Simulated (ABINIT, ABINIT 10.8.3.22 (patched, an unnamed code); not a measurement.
# A GW run on K2S (Fm-3m) in ABINIT, with inputs changed

Aim: change inputs of a GW run on K2S (Fm-3m) and see what moves.

Program: ABINIT 10.8.3.22 (patched build). Level of theory: PBE and many-body steps on it, plane waves. Results are calculated unless marked as measured.

Report form: the programs' logs are mostly left out.

## 1. Set-up

The structure is cubic, space group Fm-3m (No. 225). The conventional cell has a = 7.391 Å, b = 7.391 Å, c = 7.391 Å, α = 90.00°, β = 90.00°, γ = 90.00°. Nearest to K lie 4 S at 3.20 Å. S has 8 K at 3.20 Å nearest. Farther neighbours and most contacts between anions are not listed.

The cell and positions come from the Crystallography Open Database and are kept as given unless a step says otherwise.

## 2. Screening, 2×2×2 mesh, 78 bands, screening to 114.3 eV

This step: ABINIT 10.8.3.22 (patched build); RPA screening on PBE, plane waves, norm-conserving pseudopotentials.

The RPA dielectric matrix is built and inverted for each q.

run.abi reads:

```
acell 3*1.0 Angstrom
rprim 
  -0.000000000000 3.695500000000 3.695500000000
  3.695500000000 -0.000000000000 3.695500000000
  3.695500000000 3.695500000000 -0.000000000000
ntypat 2
znucl 19 16
natom 3
typat 1 1 2
xred 
  0.250000000000 0.250000000000 0.250000000000
  0.750000000000 0.750000000000 0.750000000000
  0.000000000000 0.000000000000 0.000000000000
pp_dirpath "pseudos"
pseudos "K.upf, S.upf"
ecut 33
ngkpt 2 2 2
nshiftk 1
shiftk 0 0 0
kptopt 1
chksymbreak 0
istwfk *1
occopt 1
irdwfk 1
optdriver 3
nband 78
ecuteps 4.2
inclvkb 2
awtr 1
symchi 1
indata_prefix "in"
outdata_prefix "out"
tmpdata_prefix "tmp"
```

The run is started by

```console
$ abinit run.abi > log
```

Run time: 12 s. Hardware: 1 MPI rank of Arm Neoverse V2, shared host; peak memory 0.29 GiB.

Numbers from this step:

- ε∞ with local fields, on this mesh, along the program's q direction: 3.405
- the same without local fields: 4.172
- plasma frequency: 18.11 eV
- plane waves in the screening matrix: 283

Local fields lower ε∞ by 18 %. On a Γ-centred mesh this coarse the value itself is usually too large, while a short band sum pulls it down.

## 3. Base

The self-energy is evaluated for the states that the input lists, and the levels follow from it, in one-shot runs by the linearised quasiparticle equation.

This step: G0W0 on PBE, plane waves, norm-conserving pseudopotentials.

run.abi: that of step 2 with these lines changed.

```diff
@@ -24,8 +24,17 @@
 irdwfk 1
-optdriver 3
+optdriver 4
 nband 78
+gwcalctyp 0
+ecutsigx 33
+symsigma 1
+nkptgw 2
+kptgw 
+  0.5000000000 0.5000000000 0.0000000000
+  0.0000000000 0.0000000000 0.0000000000
+bdgw 
+  11 14
+  10 15
 ecuteps 4.2
-inclvkb 2
-awtr 1
-symchi 1
+irdscr 1
+ppmodel 1
 indata_prefix "in"
```

The run is started by

```console
$ abinit run.abi > log
```

It took 11 s on 1 MPI rank; peak memory 0.31 GiB.

This step gave:

| Property | Result |
| --- | --- |
| G0W0 gap on the points computed | 3.752 eV |
| starting gap on the mesh | 2.395 eV |
| k of the valence top | 0.5, 0.5, 0 |
| k of the conduction bottom | 0, 0, 0 |
| Z at the valence top | 0.786 |
| Z at the conduction bottom | 0.842 |
| least direct G0W0 gap on the computed points | 3.940 eV |

The gap on the mesh goes from 2.40 eV to 3.75 eV, a correction of +1.36 eV.

## 4. A keyword of another program

run.abi: that of step 3 with these lines changed.

```diff
@@ -39,2 +39,3 @@
 ppmodel 1
+ENCUTGW 100
 indata_prefix "in"
```

The run is started by

```console
$ abinit run.abi > log
```

The job ended after 0.19 s (1 MPI rank; peak memory 0.05 GiB).

The run stopped with an error after 0.19 s.

The program's words: Found token: `ENCUTGW` in the input file. This name is not one of the registered input variable names (see Action: check your input file. Perhaps you mistyped the input variable, or specified "img", although this was not permitted for this input variable.

The fault put into this input: a keyword of another program.

## 5. Side by side

Times are wall times on 1 MPI rank of Arm Neoverse V2, shared host, good to a factor of about two. A run's time includes the screening step that it read.

```tsv
run	mesh	bands	screening cutoff (eV)	DFT gap (eV)	gap on the mesh (eV)	direct (eV)	ε∞ used	time
base	2×2×2	78	114.3	2.395	3.752	3.940	3.40	23 s
```

## 6. Results

```yaml
base: 3.752 eV
known_limits: not at the basis limit; coarse k mesh
```

Bands and cutoff are finite, so the gap is not at the basis limit. The miss can reach some tenths of an eV and take either sign; the mesh is an error of its own. In the G0W0 run levels were corrected at 2 k points alone, so a gap called «on the mesh» is the least over those, and an edge elsewhere would be missed. The 2×2×2 mesh is coarse for this cell, which bears on the long-range parts of exchange and screening.

[Paths, hosts, dates, memory and timing lines, banners, echoed tables and standing remarks are left out of the program output.]

[Logs are printed without paths, hosts, clocks, repeated set-up lines and the standing remarks that a program may print on its own settings, such as how far it seeks lower states.]

[Runs of the session that timed out or met a known fault of the program may be left out.]

[Hosts, paths, dates, database ids (printed as entryN), source tags and the programs' standing remarks are cut or masked in the printed files.]

[G0W0 gaps are taken among the corrected bands and points alone; a level outside them can change the order at an edge.]

[Where the unnamed code stands beside ABINIT at settings called matched, ABINIT's density can come from a denser mesh and the files from another edition; pairs whose starting gaps differed by over 0.03 eV were left out, so agreement reads better than it is.]
